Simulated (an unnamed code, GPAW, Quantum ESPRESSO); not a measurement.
# Angle-resolved view of monolayer T-CdI2, part 2 of 3

How far below the vacuum do the levels of monolayer T-CdI2 lie, and where along the normal do they sit?

unnamed code, Quantum ESPRESSO 7.5 and GPAW 26.7.0; DFT, PBEsol, plane-wave PAW, default files, scalar-relativistic (the session's first sound run).

So far, ionisation potential, upper face (eV): step 3 (relaxing the atoms) 6.41.

### 4. Layer-resolved bands, DOS and potential

The main run: bands along the zone's path, the projected DOS and the planar potential.

Contents of input.yaml:

```yaml
crystal:
  lattice:
    - [4.2862280073, 3.0e-10, 0.0]
    - [-2.1431140039, 3.7119823406, 0.0]
    - [0.0, 0.0, 18.4434457856]
  atoms:
    - { symbol: I, position: [0.0, 0.0, 0.5903979419] }
    - { symbol: Cd, position: [0.3333333333, 0.6666666667, 0.5000188407] }
    - { symbol: I, position: [0.6666666667, 0.3333333333, 0.4096392823] }
kpoints:
  mp_grid: { grid: [6, 6, 1] }
scf:
  occupations: { method: fermi_dirac, width: 0.02 }
  n_extra_bands: 8
hamiltonian:
  xc: pbesol
  pseudopotentials: { kind: paw }
output:
  forces: true
  write_potential: true
  volumetric_format: []
  efg: { contact_densities: true }
  dos:
    projected: true
    de: 0.05
    e_range: [-30, 12]
    method: { smearing: { sigma: 0.12, scheme: gaussian } }
  eigenstates:
    kpoints:
      - [0.33333333, 0.33333333, 0.0]
      - [0.31666667, 0.31666667, 0.0]
      - [0.3, 0.3, 0.0]
      - [0.28333333, 0.28333333, 0.0]
      - [0.26666667, 0.26666667, 0.0]
      - [0.25, 0.25, 0.0]
      # [... 40 more points ...]
      - [0.36666667, 0.26666667, 0.0]
      - [0.35, 0.3, 0.0]
    e_range: [-8.0, 6.0]
    unfold:
      supercell_matrix: [[1, 0, 0], [0, 1, 0], [0, 0, 1]]
      layers:
        axis: 3
        edges: [0.19276, 0.432234, 0.467487, 0.53255, 0.567776, 0.807277]
```

Launch:

```sh
> dft run input.yaml --threads 4 --pin off --max-ram 12288MiB --backend cpu --events-out ev --progress --plain --runs-dir out
```

Run time: 5.7 s. Hardware: 4 threads of Intel Xeon Platinum 8488C (Sapphire Rapids), shared host; peak memory 0.83 GiB; 20 s of CPU time.

Numbers from this step:

```yaml
free_energy: -23050.2865 eV
fermi_energy: -0.6050 eV
symmetry_operations: 12
share_of_occupied_states_in_no_projected_shell: 0.0095 of the occupied states in the window
```

A(k,E), total over k along the path and E. Zero: valence-band maximum.

Ten even steps from '_' (0.02 eV⁻¹) to '@' (4.24 eV⁻¹), each cell a mean:
```
====----==++++====++##@@@@@@##++++==----::::------::--======
______....::--==++==--::::::----::................::..______
________________..::::......::::::::::::::::::::..__________
____________________..::::::..______________________________
__________..........____________....________________________
::::::::::::::....::::::..::::::::::::::..________....::::::
______________________......__________..::::::::::::..______
____________________________________________________________
____________________________________________________________
____________________________________________________________
__________........::--======--::::::................________
======----==++****##%%@@@@@@%%##++==============++++========
::::::--======--++**++------==******++----::::::::..::::::::
..::------::--++--..__________..--------====++++++====--::..
**++========--..__________________..::::............--==++**
----::::....__________________________..::::::::::::::------
..........::::::::::::::::::::::::::::::....................
::::::::....__________________________....::::::::::::::::::
____________________________________________________________
____________________________________________________________
____________________________________________________________
____________________________________________________________
```
Columns: k along the path (Å⁻¹) from 0 to 2.31; rows upwards: E (eV) from -6.42 to 6.36.

A(k,E), top over k along the path and E. Zero: valence-band maximum.

Values in eV⁻¹, 12 rows by 16 columns, each cell a mean:
```
0.27 0.28 0.38 0.55 0.56 0.57 0.64 0.62 0.52 0.39 0.30 0.29 0.30 0.33 0.34 0.28
0.03 0.03 0.05 0.07 0.17 0.26 0.21 0.24 0.25 0.21 0.20 0.20 0.21 0.12 0.04 0.03
0.14 0.14 0.15 0.17 0.17 0.13 0.12 0.11 0.16 0.14 0.07 0.04 0.04 0.04 0.09 0.14
0.10 0.10 0.08 0.05 0.05 0.12 0.18 0.15 0.08 0.08 0.16 0.19 0.19 0.19 0.15 0.10
0.02 0.02 0.03 0.03 0.03 0.04 0.05 0.05 0.04 0.03 0.03 0.04 0.04 0.04 0.03 0.02
0.07 0.08 0.10 0.11 0.16 0.28 0.41 0.35 0.25 0.21 0.18 0.16 0.15 0.11 0.08 0.07
0.49 0.50 0.60 0.73 0.86 1.05 0.99 1.03 0.96 0.75 0.57 0.51 0.50 0.52 0.51 0.49
0.42 0.46 0.47 0.50 0.40 0.13 0.09 0.10 0.24 0.42 0.47 0.46 0.46 0.48 0.47 0.42
0.41 0.35 0.26 0.15 0.14 0.14 0.14 0.14 0.14 0.15 0.24 0.27 0.27 0.28 0.33 0.41
0.19 0.19 0.18 0.14 0.10 0.09 0.09 0.09 0.09 0.12 0.17 0.20 0.21 0.20 0.19 0.19
0.02 0.02 0.02 0.02 0.01 0.01 0.01 0.01 0.01 0.01 0.02 0.02 0.03 0.03 0.03 0.02
0.01 0.01 0.01 0.01 0.01 0.01 0.01 0.01 0.01 0.01 0.01 0.01 0.01 0.01 0.01 0.01
```
Columns: k along the path (Å⁻¹) from 0 to 2.31; rows upwards: E (eV) from -6.42 to 6.36.

A(k,E), middle over k along the path and E. Zero: valence-band maximum.

Ten even steps from '_' (0.00 eV⁻¹) to '@' (0.80 eV⁻¹), each cell a mean:
```
##****++++**++==----**@@@@@@##==----::::::--------::==######
__......::::--==++==--::..::----::................::::..____
________________..::::..____..::::::::............__________
____________________..........______________________________
______........::::..__________......________________________
------------::::::::--::..::::--::------....______..::------
______________________..::..__________..------------..______
____________________________________________________________
____________________________________________________________
____________________________________________________________
__________________......::......____________________________
----::::::::::--------==--====--::::::::::------------------
........::::::::------......::--------::::..................
__....::::::----::______________::::..::--------==----::..__
==========--::..__________________..::::..________..::--====
::::::::....______..............______..::::::....::::::::::
........::::--------------------------::::..................
------::::....______________________....::------------------
____________________________________________________________
____________________________________________________________
____________________________________________________________
____________________________________________________________
```
Columns: k along the path (Å⁻¹) from 0 to 2.31; rows upwards: E (eV) from -6.42 to 6.36.

Peaks of A(k,E) at the labelled points: for each region the eleven nearest the zero at most, each over 6 % of that point's highest, and the highest may be left out; weight and spread sum the levels within three half widths or 0.3 eV, so near peaks share levels. Peaks of the spectral function, the first 40 of 55 rows:

```tsv
point	weight on	E (eV)	A (1/eV)	weight near the peak	rms spread of levels (eV)
K	total	-3.72	1.689	1	0
K	total	-2.3	3.63	3	0.172
K	total	-0.48	3.263	2	0
K	total	3.26	1.62	1	0
K	total	6.32	3.192	2	0
K	top	-3.72	0.378	0.219	0
K	top	-2.3	1.055	0.928	0.178
K	top	-2	0.826	0.928	0.178
K	top	-0.48	1.048	0.643	0
K	top	3.26	0.435	0.268	0
K	top	6.32	0.793	0.496	0
K	middle	-3.72	0.415	0.251	0
K	middle	-2.32	0.656	0.431	0.1
K	middle	-0.48	0.439	0.268	0
K	middle	3.26	0.442	0.274	0
K	middle	6.32	1.032	0.648	0
Γ	total	-3.18	1.634	1	0
Γ	total	-0.28	4.587	5	0.25
Γ	total	-0.06	4.428	4	0.148
Γ	total	2.88	1.68	1	0
Γ	total	4.38	1.723	1	0
Γ	total	6.14	6.072	4	0.052
Γ	top	-3.18	0.395	0.239	0
Γ	top	-0.28	1.606	1.716	0.242
Γ	top	-0.06	1.557	1.417	0.148
Γ	top	2.88	0.383	0.225	0
Γ	top	4.38	0.47	0.276	0
Γ	top	6.14	1.412	0.926	0.049
Γ	middle	-3.18	0.466	0.291	0
Γ	middle	-0.66	0.265	0.237	0.19
Γ	middle	-0.04	0.375	0.3	0.145
Γ	middle	2.88	0.369	0.225	0
Γ	middle	4.38	0.227	0.128	0
Γ	middle	6.18	1.209	0.766	0.027
M	total	-3.82	1.689	1	0
M	total	-2.84	1.741	1	0
M	total	-1.4	3.317	2	0.012
M	total	-0.26	2.665	2	0.1
M	total	2.54	1.641	1	0
M	total	5.12	1.699	1	0
```

The DOS has structure finer than the step of the table below, so its rows give means over 1 eV, whole bins alone (the curve runs from -13.7 to 7.35 eV). Peaks (eV: height): total -11.3: 12.4, -7.2: 31.0, -0.5: 8.38, 7.1: 9.43; I 5p -2.5: 2.95, -1.8: 4.25, -1.3: 5.64, -0.5: 8.08; Cd 4d -7.2: 30.3; I 5s -11.3: 11.8; Cd 5s -3.7: 1.37, 2.6: 0.400, 3.1: 1.76, 3.4: 1.43.

* holds the states left over by the projection beside any projected weight of its own. The DOS by E, zero at the valence-band maximum; means over each step; values in states/eV/cell:

```tsv
E (eV)	total	I 5p	Cd 4d	I 5s	Cd 5s	Cd 5p*
-13	0	0	0	0	0	0
-12	1.10	0.0100	0.00912	0.987	0.0951	0.00129
-11	2.90	0.0114	0.0874	2.77	0.0284	0.00514
-10	0	0	0	0	0	0
-9	0	0	0	0	0	0
-8	0.476	0.0136	0.461	0.00151	1.4e-4	4.9e-4
-7	9.52	0.156	9.27	0.0897	0.00487	0.00664
-6	0	0	0	0	0	0
-5	0	0	0	0	0	0
-4	1.14	0.666	0.0140	0.0275	0.422	0.00706
-3	1.61	1.23	0.0132	0.0644	0.264	0.0326
-2	2.35	2.22	0.0217	0.00583	0.00878	0.0887
-1	3.85	3.70	0.0460	0.00604	0.00974	0.0954
0	3.05	2.96	0.0739	7.1e-4	0.00161	0.0161
1	0	0	0	0	0	0
2	0.0608	0.0215	1.1e-4	5.2e-4	0.0332	0.00544
3	1.80	0.681	0.00160	0.0354	0.921	0.166
4	0.182	0.0518	8.9e-5	0.00459	0.0674	0.0584
5	0.842	0.0209	5.2e-5	0.00276	0.0227	0.796
6	3.88	0.0924	5.1e-4	0.00298	0.0284	3.76
```

Sums over each group's atoms; a table of it gives point samples, which can step over narrow peaks. Table of DOS of the group by E, zero at the valence-band maximum; values in states/eV:

```tsv
E (eV)	layer 2: Cd 4d	layer 1: I 5p	layer 3: I 5p	layer 1: I 5s	layer 3: I 5s	layer 2: Cd 5s
-13	0	0	0	0	0	0
-12	4.2e-4	0.00271	0.00271	0.260	0.260	0.0877
-11	0.0174	6.8e-4	6.8e-4	0.232	0.232	9.0e-4
-10	0	0	0	0	0	0
-9	0	0	0	0	0	0
-8	0	0	0	0	0	0
-7	7.81	0.0524	0.0524	0.0683	0.0683	0.00527
-6	0	0	0	0	0	0
-5	0	0	0	0	0	0
-4	0.00794	0.140	0.140	0.00364	0.00364	0.176
-3	0.00638	0.294	0.294	0.0207	0.0207	0.129
-2	0.0237	1.15	1.15	0.00241	0.00241	0.0113
-1	0.00745	0.633	0.633	7.8e-4	7.8e-4	0.00296
0	0.0710	1.29	1.29	5.3e-5	5.3e-5	1.7e-4
1	0	0	0	0	0	0
2	0	0	0	0	0	8.3e-6
3	0.00231	0.469	0.469	0.0166	0.0166	1.27
4	0	0	0	0	0	1.7e-6
5	6.5e-5	0.0168	0.0168	0.00237	0.00237	0.0332
6	4.2e-4	0.0547	0.0547	0.00278	0.00278	0.0603
7	9.4e-4	0.0611	0.0611	7.5e-4	7.5e-4	0.0228
```

This run's widths, added to any smearing of the DOS itself: Gaussian 0.45 eV, Lorentzian 0.05 eV plus 0.05 an eV of depth. Table of intensity by binding energy, zero at the valence-band maximum; values in % of the maximum within 13 eV:

```tsv
binding energy (eV)	21.2 eV	40.8 eV	900 eV	1486.7 eV	5414.7 eV
-1	0.866	0.157	0.233	0.296	0.843
0	49.2	3.61	7.58	11.0	39.3
1	44.1	2.91	6.50	9.58	35.3
2	38.2	2.60	5.74	8.43	30.9
3	17.5	1.51	3.33	4.76	17.9
4	9.80	1.36	2.56	3.47	12.3
5	1.17	1.42	1.52	1.59	2.31
6	2.01	4.69	4.76	4.80	5.29
7	27.3	73.1	73.1	73.2	73.5
8	6.14	16.0	16.1	16.2	16.9
9	0.960	2.40	2.60	2.72	4.24
10	0.404	1.04	1.63	1.96	6.46
11	-	1.52	6.68	9.55	48.9
12	-	0.871	4.29	6.19	32.2
13	-	0.293	0.774	1.04	4.70
```

Maxima picked by a test of local sharpness, so broad peaks and shoulders can be missing; peaks within 0.45 eV of a curve's cut are left out. Valence peaks, by row:

```tsv
photon energy (eV)	binding energy (eV)	height (% of the maximum within 13 eV)	main shell	its share (%)
21.2	7.272	37.45	Cd 4d	92.16
21.2	3.522	21.71	I 5p	98.59
21.2	2.422	31.71	I 5p	99.17
21.2	1.422	58.01	I 5p	99.45
21.2	0.4719	100	I 5p	99.4
40.8	7.272	100	Cd 4d	99.81
40.8	0.4219	7.03	I 5p	78.38
900	11.37	10.27	I 5s	87.03
900	7.272	100	Cd 4d	99.24
900	3.522	4.793	I 5p	60.86
900	1.422	8.412	I 5p	93.43
900	0.4219	15.1	I 5p	89.67
1487	11.37	14.87	I 5s	90.64
1487	7.272	100	Cd 4d	98.86
1487	3.522	6.845	I 5p	64.36
1487	1.422	12.47	I 5p	95.17
1487	0.4219	22.03	I 5p	92.82
5415	11.37	77.94	I 5s	97.3
5415	7.272	100	Cd 4d	94.69
5415	3.522	26.94	I 5p	62.28
5415	2.472	26.03	I 5p	94.68
5415	1.422	46.37	I 5p	97.5
5415	0.4719	79.76	I 5p	97.68
```

From the valence-band maximum. The planar mean, electrostatic potential by z:

```tsv
z (Å)	planar mean, electrostatic potential (eV)
0.0	6.41
0.5	6.41
1.0	6.41
1.5	6.41
2.0	6.41
2.5	6.41
3.0	6.41
3.5	6.41
4.0	6.41
4.5	6.41
5.0	6.39
5.5	6.30
6.0	5.90
6.5	4.13
7.0	0.521
7.5	0.334
8.0	-0.929
8.5	-1.22
9.0	-2.05
9.5	-1.91
10.0	-1.24
10.5	-0.786
11.0	0.321
11.5	0.707
12.0	4.46
12.5	5.98
13.0	6.32
13.5	6.39
14.0	6.41
14.5	6.41
15.0	6.41
15.5	6.41
16.0	6.41
16.5	6.41
17.0	6.41
17.5	6.41
18.0	6.41
```

Table of broadened DOS, unweighted empty DOS by E, zero at the valence-band maximum; read off at these points:

```tsv
E (eV)	broadened DOS, unweighted empty DOS (states/eV/cell)
-0.95	0
-0.65	0
-0.45	0
-0.15	0
-0.05	0
0.15	0
0.35	0
0.65	0
0.95	0
1.15	0
1.45	0
1.75	8.6e-4
1.95	0.0115
2.25	0.146
2.55	0.563
2.75	1.16
3.05	2.23
3.15	2.32
3.25	2.24
3.55	1.18
3.85	0.193
4.05	0.0574
4.35	0.103
4.65	0.245
4.85	0.732
5.15	1.40
5.45	1.16
5.65	2.09
5.95	3.82
6.25	4.78
6.35	4.99
6.45	4.95
6.75	4.75
```

Recipe: projected DOS times atomic cross section and asymmetry factor (linear light, 30° from the polarisation), occupied states only, Fermi edge at 300 K, a Lorentzian width of 0.05 eV growing by 0.05 eV per eV of binding energy, and a resolution of 0.45 eV. Each atom is damped by exp[−depth/(λ cos θ)], θ = 0° from the normal, λ from the universal curve. Curves are cut 10 eV under the photon energy, above any shell that the free atom's threshold puts out of reach, or at the lower edge of the window: 10.3 eV at 21.2 eV, 13.8 eV at 40.8 eV, 13.8 eV at 900 eV, 13.8 eV at 1486.7 eV and 13.8 eV at 5414.7 eV. A star in tables and legends marks shells that hold the states left over by the projection (0.9 % of the filled ones), a stand-in for orbitals that the files don't project on. Matrix elements of the solid and inelastic losses aren't modelled, nor non-dipole terms, which matter above 3 keV.

How the area divides among the shells (%):

```tsv
shell	21.2 eV	40.8 eV	900 eV	1486.7 eV	5414.7 eV
I 5s	0.0	0.9	8.8	11.6	29.5
I 5p	83.8	9.0	17.8	23.7	40.7
Cd 5s	0.0	0.1	0.7	0.9	2.3
Cd 4d	16.0	90.0	72.6	63.6	27.4
```

Regions along c: top from 10.5 to 14.9 Å, middle from 8.6 to 9.8 Å.

States with weight above 0.08 nearest the zero at K of the zone, within the window kept, -3.8 to 6.5 eV (levels that the program groups as degenerate share a row):

```tsv
E (eV)	weight, total	weight, top	weight, middle
-3.72	1.00	0.22	0.25
-2.32	2.00	0.56	0.40
-1.95	1.00	0.36	0.04
-0.48	2.00	0.64	0.27
3.27	1.00	0.27	0.27
6.33	2.00	0.50	0.65
```

States with weight above 0.08 nearest the zero at Γ of the zone, within the window kept, -3.8 to 6.5 eV (levels that the program groups as degenerate share a row):

```tsv
E (eV)	weight, total	weight, top	weight, middle
-3.19	1.00	0.24	0.29
-0.69	1.00	0.30	0.12
-0.31	2.00	0.71	0.12
-0.01	2.00	0.71	0.18
2.88	1.00	0.23	0.23
4.38	1.00	0.28	0.13
6.06	1.00	0.24	0.03
6.13	1.00	0.35	0.04
6.19	2.00	0.34	0.70
```

States with weight above 0.08 nearest the zero at M of the zone, within the window kept, -3.8 to 6.5 eV (levels that the program groups as degenerate share a row):

```tsv
E (eV)	weight, total	weight, top	weight, middle
-3.81	1.00	0.23	0.25
-2.84	1.00	0.31	0.14
-1.42	1.00	0.30	0.17
-1.39	1.00	0.31	0.12
-0.35	1.00	0.29	0.17
-0.15	1.00	0.38	0.06
2.54	1.00	0.24	0.28
5.12	1.00	0.29	0.14
6.38	1.00	0.31	0.19
```

The largest force component on a free atom is 0.030 eV/Å, so the atoms are at rest for these settings too.

### 5. With spin–orbit coupling

This step: DFT, PBEsol, plane-wave PAW, default files, with spin-orbit coupling (unnamed code).

Spin–orbit coupling splits and shifts levels of heavy atoms, so the bands are solved again with spinors.

Contents of input.yaml:

```yaml
crystal:
  lattice:
    - [4.2862280073, 3.0e-10, 0.0]
    - [-2.1431140039, 3.7119823406, 0.0]
    - [0.0, 0.0, 18.4434457856]
  atoms:
    - { symbol: I, position: [0.0, 0.0, 0.5903979419] }
    - { symbol: Cd, position: [0.3333333333, 0.6666666667, 0.5000188407] }
    - { symbol: I, position: [0.6666666667, 0.3333333333, 0.4096392823] }
kpoints:
  mp_grid: { grid: [6, 6, 1] }
  band_path:
    path:
      - [0.3333333333333, 0.3333333333333, 0.0]
      - [0.0, 0.0, 0.0]
      - [0.5, 0.0, 0.0]
      - [0.3333333333333, 0.3333333333333, 0.0]
    npoints: 20
scf:
  occupations: { method: fermi_dirac, width: 0.02 }
  n_extra_bands: 16
hamiltonian:
  xc: pbesol
  pseudopotentials: { kind: paw_fr }
output:
  forces: true
  write_potential: true
  volumetric_format: []
  fatbands: true
magnetization:
  noncollinear: true
  spin_orbit: true
```

The job ended after 56 s (4 threads; peak memory 2 GiB).

This step gave:

| Property | Result |
| --- | --- |
| free energy | -23058.8838 eV |
| Fermi energy | -0.4415 eV |
| gap on the k-mesh | 2.231 eV |
| gap on the path | 2.232 eV |
| least direct gap on the path | 2.478 eV |
| valence top on path | 0 eV |
| ionisation potential, upper face | 6.071 eV |
| upper vacuum level less the lowest empty level (Kohn–Sham affinity) | 3.839 eV |
| ionisation potential, lower face | 6.071 eV |

The electronic bands at the labelled points (eV, zero at the valence-band maximum; v1 is the highest filled band, c1 the lowest empty one):

```tsv
point	v4	v3	v2	v1	c1	c2
K	-0.86	-0.86	-0.69	-0.69	2.94	2.94
halfway	-0.79	-0.79	-0.42	-0.42	3.10	3.10
Γ	-0.28	-0.28	0.00	0.00	2.58	2.58
halfway	-0.85	-0.85	-0.22	-0.22	2.96	2.96
M	-0.96	-0.96	-0.25	-0.25	2.23	2.23
halfway	-0.94	-0.94	-0.50	-0.50	2.69	2.69
K	-0.86	-0.86	-0.69	-0.69	2.94	2.94
```

Side by side:

```tsv
quantity	this run	base run	difference
ionisation potential, upper face (eV)	6.0706	6.4119	-0.341
upper vacuum level less the lowest empty level (Kohn–Sham affinity) (eV)	3.8391	3.873	-0.0339
gap on the k-mesh (eV)	2.2315	2.5389	-0.307
```

One result that differs is the gap on the k-mesh, 2.23 eV against 2.54 eV.

(Part 2 of 3 ends here.)

[Logs are printed without paths, hosts, clocks, repeated set-up lines and the standing remarks that a program may print on its own settings, such as how far it seeks lower states.]

[Hosts, paths, dates, database ids (printed as entryN), source tags and the programs' standing remarks are cut or masked in the printed files.]

[Maps of the electrostatic potential energy from the unnamed code leave out the sawtooth potential of an applied field or a dipole correction, so their vacuum need not be flat; work functions include it.]
